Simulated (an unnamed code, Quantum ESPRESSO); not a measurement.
# AlN (Fm-3m): converging a phonon run, part 3 of 5

Which settings are enough for the phonons of AlN (Fm-3m)?

Quantum ESPRESSO 7.5; DFT LDA, scalar-relativistic, plane waves, PseudoDojo norm-conserving pseudopotentials.

So far. Step 6 (Zone-centre analysis): The rule moves no optical mode by more than 0.1 cm⁻¹. Step 7 (The LO-TO splitting (1 0 0)): The field moves one mode, from 484 to 898 cm⁻¹; the others stay. The relaxed cell has a = 4.004 Å (conventional setting).

**11. Zone-centre response, cutoff 42 Ry**

It starts from a fresh copy of the ground state of step 10.

ph.in reads:

```
phonons
&INPUTPH
  prefix = 'x'
  outdir = './tmp'
  fildyn = 's.dyn'
  tr2_ph = 1.0d-18
  epsil  = .true.
/
0.000000000 0.000000000 0.000000000
```

On the command line:

```sh
> OMP_NUM_THREADS=1 mpirun -n 2 ph.x -nk 2 -in ph.in > ph.out
```

Output:

```text
[banners, grids, parts of the stress and lines that vanish by symmetry left out]
[banner, memory and clock lines left out]
Program PHONON v.7.5

[...]
Exchange-correlation= PW
                           (   1   4   0   0   0   0   0)
[...]
kinetic-energy cut-off    =      42.0000  Ry
     charge density cut-off    =     168.0000  Ry
     convergence threshold     =      1.0E-18
[...]
Exchange-correlation= PW
                           (   1   4   0   0   0   0   0)
[...]
q = (   0.0000000   0.0000000   0.0000000 )
     49 Sym.Ops. (with q -> -q+G )
     G cutoff =  243.5732  (   3943 G-vectors)     FFT grid: ( 24, 24, 24)
     number of k points=    29
[...]
Mode symmetry, O_h (m-3m)  point group:
[...]
Dielectric constant
[...]
End of electric fields calculation
          Dielectric constant in cartesian axis
          (       5.040792630      -0.000000000      -0.000000000 )
[...]
Ey  (        0.00000        2.92308       -0.00000 )
      Ez  (        0.00000       -0.00000        2.92308 )
           atom    2  N     Mean Z*:       -2.92840
      Ex  (       -2.92840       -0.00000        0.00000 )
      Ey  (       -0.00000       -2.92840        0.00000 )
      Ez  (        0.00000        0.00000       -2.92840 )
          Effective charges Sum: Mean:       -0.00532
[...]
Effective charges (d Force / dE) in cartesian axis with asr applied:
           atom    1  Al    Mean Z*:        2.92574
[...]
atom    2  N     Mean Z*:       -2.92574
[...]
q = (    0.000000000   0.000000000   0.000000000 )
[...]
freq (    1) =      -0.044817 [THz] =      -1.494932 [cm-1]
     freq (    2) =      -0.044817 [THz] =      -1.494932 [cm-1]
     freq (    3) =      -0.044817 [THz] =      -1.494932 [cm-1]
     freq (    4) =      14.633581 [THz] =     488.123714 [cm-1]
     freq (    5) =      14.633581 [THz] =     488.123714 [cm-1]
     freq (    6) =      14.633581 [THz] =     488.123714 [cm-1]
[...]
Mode symmetry, O_h (m-3m)  point group:
     freq (   1-   3) =         -1.5  [cm-1]   --> T_1u G_15  G_4- I
     freq (   4-   6) =        488.1  [cm-1]   --> T_1u G_15  G_4- I
```

**12. Ground state, cutoff 55 Ry**

scf.in reads:

```
&CONTROL
  calculation = 'scf'
  prefix      = 'x'
  outdir      = './tmp'
  pseudo_dir  = './pseudo'
  tprnfor     = .true.
  tstress     = .true.
/
&SYSTEM
  ibrav       = 2
  celldm(1)   = 7.56554135
  nat         = 2
  ntyp        = 2
  ecutwfc     = 55.0
  occupations = 'fixed'
  nbnd        = 6
/
&ELECTRONS
  conv_thr         = 1.0d-12
  mixing_beta      = 0.7
  electron_maxstep = 100
/
ATOMIC_SPECIES
 Al     26.9815  Al.upf
 N      14.0070  N.upf
ATOMIC_POSITIONS crystal
 Al     0.500000000   0.500000000   0.500000000
 N      0.000000000   0.000000000   0.000000000
K_POINTS automatic
 8 8 8 0 0 0
```

On the command line:

```sh
> OMP_NUM_THREADS=1 mpirun -n 2 pw.x -nk 2 -in scf.in > scf.out
```

Output:

```text
[banners, grids, parts of the stress and lines that vanish by symmetry left out]
[banner, memory and clock lines left out]
Program PWSCF v.7.5

[...]
kinetic-energy cutoff     =      55.0000  Ry
     charge density cutoff     =     220.0000  Ry
     scf convergence threshold =      1.0E-12
[...]
Exchange-correlation= SLA  PW   NOGX NOGC
                           (   1   4   0   0   0   0   0)
[...]
48 Sym. Ops., with inversion, found
[...]
number of k points=    29
[...]
End of self-consistent calculation
[...]
highest occupied, lowest unoccupied level (ev):    11.3391   16.0941
!    total energy              =     -25.66124762 Ry
[...]
convergence has been achieved in  15 iterations
[...]
atom    1 type  1   force =     0.00000000    0.00000000    0.00000000
     atom    2 type  2   force =     0.00000000    0.00000000    0.00000000
     Total force =     0.000000     Total SCF correction =     0.000000
[...]
total   stress  (Ry/bohr**3)                   (kbar)     P=      -96.28
[...]
XML data file, charge density, pseudopotentials, collected wavefunctions
```

**13. Zone-centre response, cutoff 55 Ry**

It starts from a fresh copy of the ground state of step 12.

ph.in is that of step 11.

On the command line:

```sh
> OMP_NUM_THREADS=1 mpirun -n 2 ph.x -nk 2 -in ph.in > ph.out
```

Output:

```text
[banners, grids, parts of the stress and lines that vanish by symmetry left out]
[banner, memory and clock lines left out]
Program PHONON v.7.5

[...]
Exchange-correlation= PW
                           (   1   4   0   0   0   0   0)
[...]
kinetic-energy cut-off    =      55.0000  Ry
     charge density cut-off    =     220.0000  Ry
     convergence threshold     =      1.0E-18
[...]
Exchange-correlation= PW
                           (   1   4   0   0   0   0   0)
[...]
q = (   0.0000000   0.0000000   0.0000000 )
     49 Sym.Ops. (with q -> -q+G )
     G cutoff =  318.9650  (   5961 G-vectors)     FFT grid: ( 25, 25, 25)
     number of k points=    29
[...]
Mode symmetry, O_h (m-3m)  point group:
[...]
Dielectric constant
[...]
End of electric fields calculation
          Dielectric constant in cartesian axis
          (       4.995144009      -0.000000000       0.000000000 )
[...]
Ey  (       -0.00000        2.92522        0.00000 )
      Ez  (       -0.00000        0.00000        2.92522 )
           atom    2  N     Mean Z*:       -2.93527
      Ex  (       -2.93527       -0.00000       -0.00000 )
      Ey  (       -0.00000       -2.93527        0.00000 )
      Ez  (       -0.00000        0.00000       -2.93527 )
          Effective charges Sum: Mean:       -0.01005
[...]
Effective charges (d Force / dE) in cartesian axis with asr applied:
           atom    1  Al    Mean Z*:        2.93024
[...]
atom    2  N     Mean Z*:       -2.93024
[...]
q = (    0.000000000   0.000000000   0.000000000 )
[...]
freq (    1) =       0.036775 [THz] =       1.226670 [cm-1]
     freq (    2) =       0.036775 [THz] =       1.226670 [cm-1]
     freq (    3) =       0.036775 [THz] =       1.226670 [cm-1]
     freq (    4) =      14.442967 [THz] =     481.765538 [cm-1]
     freq (    5) =      14.442967 [THz] =     481.765538 [cm-1]
     freq (    6) =      14.442967 [THz] =     481.765538 [cm-1]
[...]
Mode symmetry, O_h (m-3m)  point group:
     freq (   1-   3) =          1.2  [cm-1]   --> T_1u G_15  G_4- I
     freq (   4-   6) =        481.8  [cm-1]   --> T_1u G_15  G_4- I
```

**14. Self-consistent run for the response, cutoff 67 Ry**

Changes to scf.in since step 12:

```diff
@@ -13,3 +13,3 @@
   ntyp        = 2
-  ecutwfc     = 55.0
+  ecutwfc     = 67.0
   occupations = 'fixed'
```

On the command line:

```sh
> OMP_NUM_THREADS=1 mpirun -n 2 pw.x -nk 2 -in scf.in > scf.out
```

Output:

```text
[banners, grids, parts of the stress and lines that vanish by symmetry left out]
[banner, memory and clock lines left out]
Program PWSCF v.7.5

[...]
kinetic-energy cutoff     =      67.0000  Ry
     charge density cutoff     =     268.0000  Ry
     scf convergence threshold =      1.0E-12
[...]
Exchange-correlation= SLA  PW   NOGX NOGC
                           (   1   4   0   0   0   0   0)
[...]
48 Sym. Ops., with inversion, found
[...]
number of k points=    29
[...]
End of self-consistent calculation
[...]
highest occupied, lowest unoccupied level (ev):    11.3257   16.0927
!    total energy              =     -25.67201145 Ry
[...]
convergence has been achieved in  16 iterations
[...]
atom    1 type  1   force =     0.00000000    0.00000000    0.00000000
     atom    2 type  2   force =     0.00000000    0.00000000    0.00000000
     Total force =     0.000000     Total SCF correction =     0.000000
[...]
total   stress  (Ry/bohr**3)                   (kbar)     P=      -16.02
[...]
XML data file, charge density, pseudopotentials, collected wavefunctions
```

**15. Zone-centre response, cutoff 67 Ry**

It starts from a fresh copy of the ground state of step 14.

ph.in is that of step 13.

On the command line:

```sh
> OMP_NUM_THREADS=1 mpirun -n 2 ph.x -nk 2 -in ph.in > ph.out
```

Output:

```text
[banners, grids, parts of the stress and lines that vanish by symmetry left out]
[banner, memory and clock lines left out]
Program PHONON v.7.5

[...]
Exchange-correlation= PW
                           (   1   4   0   0   0   0   0)
[...]
kinetic-energy cut-off    =      67.0000  Ry
     charge density cut-off    =     268.0000  Ry
     convergence threshold     =      1.0E-18
[...]
Exchange-correlation= PW
                           (   1   4   0   0   0   0   0)
[...]
q = (   0.0000000   0.0000000   0.0000000 )
     49 Sym.Ops. (with q -> -q+G )
     G cutoff =  388.5573  (   7991 G-vectors)     FFT grid: ( 27, 27, 27)
     number of k points=    29
[...]
Mode symmetry, O_h (m-3m)  point group:
[...]
Dielectric constant
[...]
End of electric fields calculation
          Dielectric constant in cartesian axis
          (       4.987191022       0.000000000       0.000000000 )
[...]
Ey  (       -0.00000        2.92608        0.00000 )
      Ez  (       -0.00000        0.00000        2.92608 )
           atom    2  N     Mean Z*:       -2.93641
      Ex  (       -2.93641       -0.00000       -0.00000 )
      Ey  (       -0.00000       -2.93641        0.00000 )
      Ez  (       -0.00000        0.00000       -2.93641 )
          Effective charges Sum: Mean:       -0.01033
[...]
Effective charges (d Force / dE) in cartesian axis with asr applied:
           atom    1  Al    Mean Z*:        2.93125
[...]
atom    2  N     Mean Z*:       -2.93125
[...]
q = (    0.000000000   0.000000000   0.000000000 )
[...]
freq (    1) =       0.041324 [THz] =       1.378436 [cm-1]
     freq (    2) =       0.041324 [THz] =       1.378436 [cm-1]
     freq (    3) =       0.041324 [THz] =       1.378436 [cm-1]
     freq (    4) =      14.503738 [THz] =     483.792633 [cm-1]
     freq (    5) =      14.503738 [THz] =     483.792633 [cm-1]
     freq (    6) =      14.503738 [THz] =     483.792633 [cm-1]
[...]
Mode symmetry, O_h (m-3m)  point group:
     freq (   1-   3) =          1.4  [cm-1]   --> T_1u G_15  G_4- I
     freq (   4-   6) =        483.8  [cm-1]   --> T_1u G_15  G_4- I
```

The highest optical mode without the LO-TO term lies at 483.8 cm⁻¹, +2.0 from the run before.

**16. Linear response at Γ, cutoff 84 Ry**

It starts from a fresh copy of the ground state of step 4.

ph.in is that of step 15.

Output:

```text
[banners, grids, parts of the stress and lines that vanish by symmetry left out]
[banner, memory and clock lines left out]
Program PHONON v.7.5

[...]
Exchange-correlation= PW
                           (   1   4   0   0   0   0   0)
[...]
kinetic-energy cut-off    =      84.0000  Ry
     charge density cut-off    =     336.0000  Ry
     convergence threshold     =      1.0E-18
[...]
Exchange-correlation= PW
                           (   1   4   0   0   0   0   0)
[...]
q = (   0.0000000   0.0000000   0.0000000 )
     49 Sym.Ops. (with q -> -q+G )
     G cutoff =  487.1465  (  11191 G-vectors)     FFT grid: ( 32, 32, 32)
     number of k points=    29
[...]
Mode symmetry, O_h (m-3m)  point group:
[...]
Dielectric constant
[...]
End of electric fields calculation
          Dielectric constant in cartesian axis
          (       4.985966811      -0.000000000      -0.000000000 )
[...]
Ey  (       -0.00000        2.92602        0.00000 )
      Ez  (       -0.00000        0.00000        2.92602 )
           atom    2  N     Mean Z*:       -2.93604
      Ex  (       -2.93604       -0.00000       -0.00000 )
      Ey  (       -0.00000       -2.93604        0.00000 )
      Ez  (       -0.00000        0.00000       -2.93604 )
          Effective charges Sum: Mean:       -0.01002
[...]
Effective charges (d Force / dE) in cartesian axis with asr applied:
           atom    1  Al    Mean Z*:        2.93103
[...]
atom    2  N     Mean Z*:       -2.93103
[...]
q = (    0.000000000   0.000000000   0.000000000 )
[...]
freq (    1) =      -0.040697 [THz] =      -1.357503 [cm-1]
     freq (    2) =      -0.040697 [THz] =      -1.357503 [cm-1]
     freq (    3) =      -0.040697 [THz] =      -1.357503 [cm-1]
     freq (    4) =      14.497929 [THz] =     483.598874 [cm-1]
     freq (    5) =      14.497929 [THz] =     483.598874 [cm-1]
     freq (    6) =      14.497929 [THz] =     483.598874 [cm-1]
[...]
Mode symmetry, O_h (m-3m)  point group:
     freq (   1-   3) =         -1.4  [cm-1]   --> T_1u G_15  G_4- I
     freq (   4-   6) =        483.6  [cm-1]   --> T_1u G_15  G_4- I
```

The highest optical mode without the LO-TO term lies at 483.6 cm⁻¹, -0.2 from the run before.

**17. Self-consistent run for the response, cutoff 105 Ry**

Changes to scf.in since step 14:

```diff
@@ -13,3 +13,3 @@
   ntyp        = 2
-  ecutwfc     = 67.0
+  ecutwfc     = 105.0
   occupations = 'fixed'
```

On the command line:

```sh
> OMP_NUM_THREADS=1 mpirun -n 2 pw.x -nk 2 -in scf.in > scf.out
```

Output:

```text
[banners, grids, parts of the stress and lines that vanish by symmetry left out]
[banner, memory and clock lines left out]
Program PWSCF v.7.5

[...]
kinetic-energy cutoff     =     105.0000  Ry
     charge density cutoff     =     420.0000  Ry
     scf convergence threshold =      1.0E-12
[...]
Exchange-correlation= SLA  PW   NOGX NOGC
                           (   1   4   0   0   0   0   0)
[...]
48 Sym. Ops., with inversion, found
[...]
number of k points=    29
[...]
End of self-consistent calculation
[...]
highest occupied, lowest unoccupied level (ev):    11.3241   16.0925
!    total energy              =     -25.67329208 Ry
[...]
convergence has been achieved in  16 iterations
[...]
atom    1 type  1   force =     0.00000000    0.00000000    0.00000000
     atom    2 type  2   force =     0.00000000    0.00000000    0.00000000
     Total force =     0.000000     Total SCF correction =     0.000000
[...]
total   stress  (Ry/bohr**3)                   (kbar)     P=       -0.27
[...]
XML data file, charge density, pseudopotentials, collected wavefunctions
```

**18. Zone-centre response, cutoff 105 Ry**

It starts from a fresh copy of the ground state of step 17.

ph.in is that of step 16.

On the command line:

```sh
> OMP_NUM_THREADS=1 mpirun -n 2 ph.x -nk 2 -in ph.in > ph.out
```

Output:

```text
[banners, grids, parts of the stress and lines that vanish by symmetry left out]
[banner, memory and clock lines left out]
Program PHONON v.7.5

[...]
Exchange-correlation= PW
                           (   1   4   0   0   0   0   0)
[...]
kinetic-energy cut-off    =     105.0000  Ry
     charge density cut-off    =     420.0000  Ry
     convergence threshold     =      1.0E-18
[...]
Exchange-correlation= PW
                           (   1   4   0   0   0   0   0)
[...]
q = (   0.0000000   0.0000000   0.0000000 )
     49 Sym.Ops. (with q -> -q+G )
     G cutoff =  608.9331  (  15665 G-vectors)     FFT grid: ( 36, 36, 36)
     number of k points=    29
[...]
Mode symmetry, O_h (m-3m)  point group:
[...]
Dielectric constant
[...]
End of electric fields calculation
          Dielectric constant in cartesian axis
          (       4.985983231      -0.000000000      -0.000000000 )
[...]
Ey  (        0.00000        2.92600       -0.00000 )
      Ez  (       -0.00000       -0.00000        2.92600 )
           atom    2  N     Mean Z*:       -2.93603
      Ex  (       -2.93603        0.00000        0.00000 )
      Ey  (        0.00000       -2.93603       -0.00000 )
      Ez  (        0.00000       -0.00000       -2.93603 )
          Effective charges Sum: Mean:       -0.01003
[...]
Effective charges (d Force / dE) in cartesian axis with asr applied:
           atom    1  Al    Mean Z*:        2.93102
[...]
atom    2  N     Mean Z*:       -2.93102
[...]
q = (    0.000000000   0.000000000   0.000000000 )
[...]
freq (    1) =      -0.027543 [THz] =      -0.918741 [cm-1]
     freq (    2) =      -0.027543 [THz] =      -0.918741 [cm-1]
     freq (    3) =      -0.027543 [THz] =      -0.918741 [cm-1]
     freq (    4) =      14.496146 [THz] =     483.539377 [cm-1]
     freq (    5) =      14.496146 [THz] =     483.539377 [cm-1]
     freq (    6) =      14.496146 [THz] =     483.539377 [cm-1]
[...]
Mode symmetry, O_h (m-3m)  point group:
     freq (   1-   3) =         -0.9  [cm-1]   --> T_1u G_15  G_4- I
     freq (   4-   6) =        483.5  [cm-1]   --> T_1u G_15  G_4- I
```

The highest optical mode without the LO-TO term lies at 483.5 cm⁻¹, -0.1 from the run before.

**19. The series together: ecutwfc**

No sum rule. Series, by row:

| ecutwfc (Ry) | mode 1 (cm⁻¹) | mode 2 (cm⁻¹) | mode 3 (cm⁻¹) | mode 4 (cm⁻¹) | mode 5 (cm⁻¹) | mode 6 (cm⁻¹) | mean ε∞ | pressure (GPa) |
| --- | --- | --- | --- | --- | --- | --- | --- | --- |
| 29 | -10.94 | -10.94 | -10.94 | 530.9 | 530.9 | 530.9 | 5.243 | -86.62 |
| 42 | -1.49 | -1.49 | -1.49 | 488.1 | 488.1 | 488.1 | 5.041 | -36.61 |
| 55 | 1.23 | 1.23 | 1.23 | 481.8 | 481.8 | 481.8 | 4.995 | -9.63 |
| 67 | 1.38 | 1.38 | 1.38 | 483.8 | 483.8 | 483.8 | 4.987 | -1.6 |
| 84 | -1.36 | -1.36 | -1.36 | 483.6 | 483.6 | 483.6 | 4.986 | -0.01 |
| 105 | -0.92 | -0.92 | -0.92 | 483.5 | 483.5 | 483.5 | 4.986 | -0.03 |

Shifts of the modes along the series. Frequency less that of the tightest run, optical mode 1 against ecutwfc:

| ecutwfc (Ry) | frequency less that of the tightest run, optical mode 1 (cm⁻¹) |
| --- | --- |
| 29.0 | 47.4 |
| 42.0 | 4.58 |
| 55.0 | -1.77 |
| 67.0 | 0.25 |
| 84.0 | 0.06 |
| 105.0 | 0 |

The optical modes lie up to 47.4 cm⁻¹ from the reference run of the series, and 0.06 cm⁻¹ in the run next to it. These are the frequencies of ph.x before the sum rule.

**20. Linear response at Γ, tr2_ph 1e-08**

tr2_ph bounds the squared change of the induced potential; errors in the frequencies go with its root.

It starts from a fresh copy of the ground state of step 4.

Changes to ph.in since step 18:

```diff
@@ -5,3 +5,3 @@
   fildyn = 's.dyn'
-  tr2_ph = 1.0d-18
+  tr2_ph = 1.0d-08
   epsil  = .true.
```

Output:

```text
[banners, grids, parts of the stress and lines that vanish by symmetry left out]
[banner, memory and clock lines left out]
Program PHONON v.7.5

[...]
Exchange-correlation= PW
                           (   1   4   0   0   0   0   0)
[...]
kinetic-energy cut-off    =      84.0000  Ry
     charge density cut-off    =     336.0000  Ry
     convergence threshold     =      1.0E-08
[...]
Exchange-correlation= PW
                           (   1   4   0   0   0   0   0)
[...]
q = (   0.0000000   0.0000000   0.0000000 )
     49 Sym.Ops. (with q -> -q+G )
     G cutoff =  487.1465  (  11191 G-vectors)     FFT grid: ( 32, 32, 32)
     number of k points=    29
[...]
Mode symmetry, O_h (m-3m)  point group:
[...]
Dielectric constant
[...]
End of electric fields calculation
          Dielectric constant in cartesian axis
          (       5.007489972       0.000000000       0.000000000 )
[...]
Ey  (        0.00000        2.92043        0.00000 )
      Ez  (        0.00000       -0.00000        2.92043 )
           atom    2  N     Mean Z*:       -2.85103
      Ex  (       -2.85103        0.00000       -0.00000 )
      Ey  (        0.00000       -2.85103        0.00000 )
      Ez  (       -0.00000       -0.00000       -2.85103 )
          Effective charges Sum: Mean:        0.06941
[...]
Effective charges (d Force / dE) in cartesian axis with asr applied:
           atom    1  Al    Mean Z*:        2.88573
[...]
atom    2  N     Mean Z*:       -2.88573
[...]
q = (    0.000000000   0.000000000   0.000000000 )
[...]
freq (    1) =       6.895530 [THz] =     230.010106 [cm-1]
     freq (    2) =       6.895530 [THz] =     230.010106 [cm-1]
     freq (    3) =       6.895530 [THz] =     230.010106 [cm-1]
     freq (    4) =      24.552693 [THz] =     818.989681 [cm-1]
     freq (    5) =      24.552693 [THz] =     818.989681 [cm-1]
     freq (    6) =      24.552693 [THz] =     818.989681 [cm-1]
[...]
Mode symmetry, O_h (m-3m)  point group:
     freq (   1-   3) =        230.0  [cm-1]   --> T_1u G_15  G_4- I
     freq (   4-   6) =        819.0  [cm-1]   --> T_1u G_15  G_4- I
```

(Continued in part 4 of 5.)

[Host names and launcher messages were left out of these logs when they were recorded.]

[Logs are printed without paths, hosts, clocks, repeated set-up lines and the standing remarks that a program may print on its own settings, such as how far it seeks lower states.]

[Hosts, paths, dates, database ids (printed as entryN), source tags and the programs' standing remarks are cut or masked in the printed files.]
